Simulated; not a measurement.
# The vacancy V_O in SrO (Fm-3m) at charge 0, part 2 of 2

One charge state (0) of a vacancy in SrO (Fm-3m), run in a cell of 54 host atoms with 1 O taken out.

Plane-wave PAW DFT, r2SCAN; relaxation and single points of a defect supercell.

So far: Starting point; Relaxation, r2SCAN.

### Step 3. Levels and charges at this geometry

Level of this step: plane-wave PAW DFT, r2SCAN; single point of a neutral defect supercell on the structure relaxed with r2SCAN; PAW set soft_1.

The relaxed structure is kept and the sampling changed to a 2×2×2 shifted mesh. This run also reports how far each state near the gap is spread.

The sampling is now a 2×2×2 shifted mesh.

Contents of q0.point/input.yaml:

```yaml
crystal:
  checkpoint: "../q0.relax.run"
  host: checkpoint
basis:
  ecutwfc: 500
  xc_grid: 2
hamiltonian:
  xc: r2scan
  pseudopotentials: { kind: paw, paw: { folder: soft_1 } }
kpoints:
  mp_grid: { grid: [2, 2, 2], shift: [0.5, 0.5, 0.5] }
scf:
  occupations: { method: fermi_dirac, width: 0.01 }
  max_iter: 100
output:
  forces: true
  eigenvalues: true
  charged_corrections:
    epsilon: 3.86
    static_epsilon: 21.43
    defect_position: [0.666667, 0.666667, 0.333333]
  eigenstates: { localisation: true }
  populations: true
  band_densities: [{ bands: [v1, v1] }, { bands: [c1, c1] }]
  write_density: true
  write_potential: true
  volumetric_format: npy
checkpoint:
  read: "../q0.relax.run"
  write: "../q0.point.run"
  compress: false
  write_wavefunctions: false
  write_every: 100000
```

The run is started by

```console
$ dft run input.yaml --threads 4 --pin off --max-ram 15073MiB --backend cpu --events-out ev --progress --plain --runs-dir out
```

Numbers of over 12 decimals in the logs are rounded to 6 here.

Log:

```text
[...]
crystal.checkpoint: the structure is that of <dir>, a `relax` run, at its step 5: its result, under r2scan at a charge of 0 e; 53 atoms read, 0 with a starting moment; crystal.structure_sha256 for this input is
[...]
Crystal: 53 atoms, lattice volume = 1013.522 Å³
Basis set: ecut = 500 eV, 25821 PW (Γ), exchange–correlation on 180×180×180 points (8 copies of the dense FFT grid, shifted against one another)
Bands: 266, of which v1, the nominal top of the filled ones, is band 213 counted from 1 (212 counted from 0)
Symmetry: 1 space group operations
[...]
k-points: 4 of 8 (time reversal used)
[...]
SCF iter   7: F=-110856.551859 eV  HF=-110856.551859 eV  |F-HF|=1.11e-8  |Δ(HF+E_count)|=   1.90e-7  Δρ=2.67e-6  dr2=6.78e-8  dr2_τ=8.69e-9  ethr=2.35e-11  ⟨swp⟩=21.5  Hψ=12154  notcnv=0
SCF 1 converged in 7 iterations: F = -110856.551859 eV  dr2 = 6.78e-8
[...]
SCF converged after 7 iterations
Free energy (F): -110856.551859 eV
[...]
Internal energy: -110856.551859 eV  (E = F + TS)
E sigma→0 (E₀):  -110856.551859 eV
Fermi energy:    10.029237 eV
[...]
--- Forces (eV/Å), atoms counted from 1 ---
  atom   1  Sr     0.01242767     0.01319445    -0.00185178
  atom   2  O      0.01077875     0.00714930     0.05120059
  [... 7 atoms left out ...]
  atom  10  O     -0.02681443     0.02464365     0.00006788
  [... 16 atoms left out ...]
  atom  27  Sr     0.01298631     0.01126228     0.07501143
  [... 3 atoms left out ...]
  atom  31  Sr     0.00453279     0.07458005     0.01155697
  [... 1 atom left out ...]
  atom  33  Sr    -0.07553722    -0.00243245    -0.01172727
  atom  34  O      0.00320189    -0.02801549    -0.02713972
  [... 8 atoms left out ...]
  atom  43  Sr     0.07590227     0.00403887     0.01036964
  [... 1 atom left out ...]
  atom  45  Sr    -0.00151663    -0.07572140    -0.01219003
  atom  46  O     -0.02727333     0.00137069    -0.03038531
  [... 2 atoms left out ...]
  atom  49  Sr    -0.01290329    -0.01141851    -0.07117290
  atom  50  O     -0.02881419    -0.02580424     0.00396634
  [... 3 atoms left out ...]
  max |Σ_I F_I| component: 1.34e-2 eV/Å
--- Band table (eV) ---
[...]
[... further k-points left out ...]
--- Löwdin populations: 53 sites ---
  site symbol       q [e]
     0     Sr      8.3442
     1      O      7.3701
  [... 7 atoms left out ...]
     9      O      7.3720
  [... 16 atoms left out ...]
    26     Sr      8.4985
  [... 3 atoms left out ...]
    30     Sr      8.4983
  [... 1 atom left out ...]
    32     Sr      8.4984
    33      O      7.3721
  [... 8 atoms left out ...]
    42     Sr      8.4983
  [... 1 atom left out ...]
    44     Sr      8.4984
    45      O      7.3721
  [... 2 atoms left out ...]
    48     Sr      8.4986
    49      O      7.3720
  [... 3 atoms left out ...]
  spilling = 0.019121 (of n_electrons = 426.000000)
--- Band densities, each state counted as filled ---
  window                                       electrons  max residual (eV)  cut levels
  bands: [v1, v1]                               2.000000             2.6e-9           0
  bands: [c1, c1]                               2.000000             3.3e-4           1
```

Run time: 2.4 min. Hardware: 4 threads of Arm Neoverse V2, shared host; peak memory 6.1 GiB.

Under r2SCAN at a 2×2×2 shifted mesh the largest force component on this structure is 0.08 eV/Å.

From eigenstates.tsv, first k-point; energies on the run's zero. The participation number counts the atoms that a state is spread over, of 53; bands count from 0.

```tsv
spin	band	energy (eV)	occupation	participation	largest share on	share
both	207	6.329	2.00	22.9	O6	0.07
both	208	6.329	2.00	22.3	O6	0.07
both	209	6.330	2.00	20.8	O4	0.08
both	210	6.436	2.00	23.4	O18	0.06
both	211	6.436	2.00	23.4	O6	0.06
both	212	9.426	2.00	10.0	Sr27	0.13
both	213	10.758	0.00	48.0	Sr47	0.03
both	214	10.758	0.00	48.0	Sr37	0.03
both	215	10.783	0.00	47.0	Sr5	0.03
both	216	11.093	0.00	49.6	Sr27	0.03
both	217	11.203	0.00	46.6	Sr5	0.03
```

Under r2SCAN at the first k-point of a 2×2×2 shifted mesh, the highest filled state is spread over 10 of 53 atoms, and the lowest empty one, 1.33 eV above it, is spread over 48 of 53 atoms.

Löwdin populations of the atoms near the centre, and their excess over far atoms of the same element, which can also hold differences between inequivalent host sites (the log counts sites from 0):

```tsv
atom	distance from the centre (Å)	electrons	excess
Sr43	2.76	8.498	0.154
Sr27	2.76	8.499	0.154
Sr31	2.76	8.498	0.154
Sr49	2.77	8.499	0.154
Sr45	2.77	8.498	0.154
Sr33	2.77	8.498	0.154
O46	3.78	7.372	0.005
O50	3.78	7.372	0.005
```

Smooth density of the highest filled band in the ac plane at fractional y = 0.667, through the centre, with atoms of O within 0.45 Å of it.

Values in Å⁻³, 13 rows by 16 columns, each cell a mean:
```
0.004 0.002 0.000 0.000 0.000 0.001 0.000 0.000 0.000 0.001 0.004 0.002 0.000 0.000 0.000 0.000
0.000 0.001 0.001 0.000 0.000 0.000 0.000 0.000 0.000 0.000 0.001 0.001 0.000 0.000 0.000 0.000
0.000 0.000 0.001 0.001 0.001 0.000 0.000 0.000 0.000 0.001 0.001 0.001 0.000 0.000 0.000 0.000
0.000 0.000 0.000 0.001 0.003 0.002 0.000 0.000 0.000 0.000 0.004 0.002 0.000 0.000 0.000 0.000
0.001 0.000 0.000 0.000 0.000 0.012 0.006 0.000 0.001 0.001 0.011 0.005 0.000 0.000 0.000 0.000
0.000 0.000 0.000 0.000 0.000 0.000 0.001 0.003 0.007 0.007 0.003 0.001 0.000 0.000 0.000 0.000
0.000 0.000 0.000 0.000 0.000 0.000 0.002 0.011 0.028 0.037 0.031 0.015 0.004 0.001 0.000 0.000
0.001 0.001 0.000 0.001 0.000 0.001 0.002 0.014 0.044 0.069 0.072 0.054 0.024 0.005 0.000 0.001
0.007 0.002 0.001 0.001 0.003 0.012 0.005 0.007 0.033 0.069 0.086 0.082 0.055 0.019 0.002 0.012
0.001 0.001 0.001 0.001 0.001 0.001 0.001 0.001 0.011 0.040 0.067 0.076 0.062 0.031 0.007 0.001
0.000 0.000 0.000 0.000 0.000 0.000 0.000 0.000 0.001 0.008 0.024 0.039 0.039 0.023 0.007 0.001
0.000 0.000 0.000 0.000 0.000 0.000 0.000 0.000 0.000 0.000 0.002 0.006 0.009 0.007 0.002 0.001
0.004 0.000 0.000 0.000 0.000 0.001 0.000 0.000 0.000 0.000 0.011 0.005 0.001 0.001 0.000 0.012
```
Columns run along a (11.3 Å), rows up along c (11.3 Å). Atoms in or near the plane, at fractional coordinates: O at (0.00, 0.00), O at (0.00, 0.33), O at (0.00, 0.67), O at (0.33, 0.00), O at (0.33, 0.33), O at (0.33, 0.67), O at (0.67, 0.00), O at (0.67, 0.67).

Smooth density of the lowest empty band in the ac plane at fractional y = 0.667, through the centre, with atoms of O within 0.45 Å of it.

Values in units of 1e-3 Å⁻³, 13 rows by 16 columns, each cell a mean:
```
0.8 0.5 1.5 2.0 0.9 1.0 0.5 1.3 2.3 1.3 0.8 0.5 0.9 2.4 2.1 1.0
1.1 1.1 1.6 2.5 2.1 1.4 1.3 1.6 2.6 2.8 1.7 1.2 1.3 2.5 3.4 2.2
1.7 2.4 2.2 1.4 1.2 1.5 2.8 3.2 1.9 1.4 1.5 2.2 2.9 2.2 1.6 1.4
0.9 1.4 2.1 1.0 0.4 0.9 1.3 2.7 1.8 0.5 0.5 0.8 2.0 2.1 0.8 0.6
1.2 0.6 1.8 1.8 0.8 1.5 0.7 1.3 1.9 0.9 1.0 0.6 0.9 2.0 1.3 0.9
0.8 0.9 1.9 3.4 2.3 1.0 0.7 1.1 2.3 2.3 1.2 0.7 1.1 2.6 3.1 1.5
1.9 2.5 2.2 2.2 2.2 1.8 2.0 1.9 1.5 1.6 1.7 1.8 2.1 2.1 2.3 1.9
0.9 2.2 2.7 1.2 0.6 0.8 1.6 2.4 1.3 0.4 0.4 1.1 2.1 1.9 0.8 0.6
1.0 0.7 2.0 1.5 0.5 1.2 0.6 1.5 1.6 0.5 0.1 0.2 1.0 1.8 1.0 0.7
0.6 0.6 1.7 2.8 1.4 0.7 0.5 1.1 2.2 1.6 0.6 0.3 0.6 1.9 2.2 1.0
1.8 2.1 2.1 2.5 2.4 1.8 2.0 2.1 2.2 2.1 1.7 1.5 1.4 1.6 2.2 2.0
1.5 3.1 3.0 1.4 0.9 1.1 2.3 3.3 1.9 0.9 0.9 1.7 2.5 1.8 0.9 0.8
1.2 1.2 2.2 1.2 0.6 1.2 0.8 1.9 1.7 0.6 0.8 0.8 1.4 1.8 0.8 0.9
```
Columns run along a (11.3 Å), rows up along c (11.3 Å). Atoms in or near the plane, at fractional coordinates: O at (0.00, 0.00), O at (0.00, 0.33), O at (0.00, 0.67), O at (0.33, 0.00), O at (0.33, 0.33), O at (0.33, 0.67), O at (0.67, 0.00), O at (0.67, 0.67).

Valence density in the ac plane at fractional y = 0.667, through the centre, with atoms of O within 0.45 Å of it. It is the smooth field of the valence electrons, not physical close to the nuclei.

Ten steps, logarithmic in the rise over the least value, from '0' (0.0 e/Å³) to '9' (7.2 e/Å³), each cell a mean:
```
98631001368985200014799742000257
66531000124664210001356542000024
23321000001222100000012321000001
00000000000000000000000000000000
00000001110000000011100000000111
31000012344210000134432000002344
74200013577641000136775310002467
98520002589973100136999631001479
98631001368985200014689742000257
56531000124654210001356542000024
22221000001222100000012221000001
00000000000000000000000000000000
00000001110000000000000000000111
31000012343210000000000000001344
75200013577631000000100000002467
98520002589973100000111000001479
98631001368985200000011000000247
56531000125664210000000000000023
22221000001222100000000000000001
00000000000000000000000000000000
00000001110000000011100000000111
21000012343210000123431000001344
74200013577641000136775210002467
98520002589974100136998530001479
```
Columns run along a (11.3 Å), rows up along c (11.3 Å). Atoms in or near the plane, at fractional coordinates: O at (0.00, 0.00), O at (0.00, 0.33), O at (0.00, 0.67), O at (0.33, 0.00), O at (0.33, 0.33), O at (0.33, 0.67), O at (0.67, 0.00), O at (0.67, 0.67).

From the caveats of place-levels on the r2SCAN run of this state at a 2×2×2 shifted mesh, each cut to its opening words:

- charge 0: its alignment with the host at atomic sites is doubtful: the cell is too small to show whether the defect's potential has decayed: take a larger one

### Step 4. Results

* charge: 0
* total moment: none, the run has no spin polarisation
* energy gained in the first finished relaxation of this state as set up: 0.47 eV, from the randomly displaced start
* largest displacement from the ideal sites: 0.11 Å
* atoms nearest to the centre: Sr 2.76, Sr 2.76, Sr 2.76, Sr 2.77, Sr 2.77, Sr 2.77 Å
* highest filled state at the first k-point: spread over 10 of 53 atoms
* lowest empty state at the first k-point: 1.33 eV above it, spread over 48 of 53 atoms

At charge 0 the cell relaxes by 0.47 eV from its start (a figure that depends in part on that start) in its first finished relaxation; after the last one (r2SCAN) atoms stand up to 0.11 Å from the ideal sites; at the first k-point the highest filled state is spread over 10 of 53 atoms and the lowest empty one lies 1.33 eV above it. place-levels (r2SCAN) holds charge 0 at 0 μB, and puts (+1/0) at 2.99 eV and (0/−1) at 3.85 eV (with band filling) above the valence top, with a gap of 3.81 eV. The energy fell by 0.466 eV from the randomly displaced start; against the sites as typed, Sr45 ends farthest off, by 0.11 Å, once the mean shift is taken out. Limits: r2SCAN makes the gap too small and tends to spread out bound carriers.

[Logs are printed without paths, hosts, clocks, repeated set-up lines and the standing remarks that a program may print on its own settings, such as how far it seeks lower states.]

[Hosts, paths, dates, database ids (printed as entryN), source tags and the programs' standing remarks are cut or masked in the printed files.]

[A defect's name tells the site on which it was built; relaxed atoms can leave that site.]

[For some hosts the program warned that the k-mesh of the response run may be too coarse for force constants and the static dielectric constant; such warnings are not shown here.]
